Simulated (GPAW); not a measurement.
Two runs for the Al K edge of atom 2 in AlWO4 (Cmmm). Run A: GPAW, LDA, excited-electron core hole (neutral cell), 30-atom cell with 6.6 Å between holes, 5×5×5 k points, dipole transitions, Gaussian full width 0.9 eV up to 4 eV, rising linearly to 3.5 eV at 25 eV, without spin-orbit coupling. Run B differs in one choice.

Energy from the lowest empty level; intensity scaled to a mean of 1 over the first 20 eV:

```csv
E (eV),A,B
-2.00,0.00,0.00
-1.25,0.00,0.00
-0.50,0.02,0.02
0.25,0.16,0.16
1.00,0.18,0.13
1.75,0.06,0.04
2.50,0.01,0.05
3.25,0.01,0.16
4.00,0.23,0.79
4.75,0.82,1.50
5.50,1.17,1.33
6.25,2.03,1.15
7.00,1.58,1.75
7.75,1.92,2.86
8.50,3.01,3.75
9.25,3.14,3.32
10.00,2.54,2.07
10.75,2.01,1.21
11.50,1.48,0.81
12.25,1.03,0.57
13.00,0.70,0.45
13.75,0.52,0.44
14.50,0.48,0.48
15.25,0.51,0.50
16.00,0.52,0.53
16.75,0.52,0.57
17.50,0.51,0.57
18.25,0.52,0.54
19.00,0.51,0.49
19.75,0.46,0.43
20.50,0.40,0.37
21.25,0.35,0.34
22.00,0.31,0.32
22.75,0.29,0.31
23.50,0.28,0.32
24.25,0.29,0.34
25.00,0.32,0.38
25.75,0.37,0.44
26.50,0.44,0.51
27.25,0.52,0.59
28.00,0.60,0.64
28.75,0.68,0.68
29.50,0.72,0.68
30.25,0.73,0.65
31.00,0.70,0.61
31.75,0.65,0.56
```

Question: What was changed?
a) the plane-wave cutoff
b) the size of the supercell
c) the volume of the cell
d) the broadening

(b): run B changes the supercell atoms from 30 to 6, and the k mesh follows the cell. The scaled spectrum changes by 31 % r.m.s. A shift of -0.6 eV leaves 20 %. The highest intensity below 16 eV goes from 8.9 eV (3.26) to 8.7 eV (3.79). Other settings could leave a like mark; this is the one that was changed.

Run times and hardware (GPAW, LDA, AlWO4, cutoff 500 eV), all on 4 MPI ranks of Arm Neoverse V2, shared host:

| run | atoms | k-mesh | spectrum's k-mesh | empty bands | core hole | wall time |
| --- | --- | --- | --- | --- | --- | --- |
| SCF | 6 | 6×6×9 | – | – | – | 14 s |
| core-level spectrum | 30 | 4×4×4 | 5×5×5 | 204 | XCH | 21 min |
| core-level spectrum (altered settings) | 6 | 9×6×6 | 11×7×7 | 44 | XCH | 3.5 min |

[Banner, clock and machine lines of the logs are left out without a mark of their own.]

[Logs are printed without paths, hosts, clocks, repeated set-up lines and the standing remarks that a program may print on its own settings, such as how far it seeks lower states.]

[Hosts, paths, dates, database ids (printed as entryN), source tags and the programs' standing remarks are cut or masked in the printed files.]

[Lists of maxima count a maximum above −3 eV only where it reaches 4 % of the highest in the window and stands out from its surroundings by 2 % of it (1.5 % where it reaches 55 %); shoulders and weaker maxima are passed over, and of the rest the first, up to two pre-edge ones and the few strongest are named.]
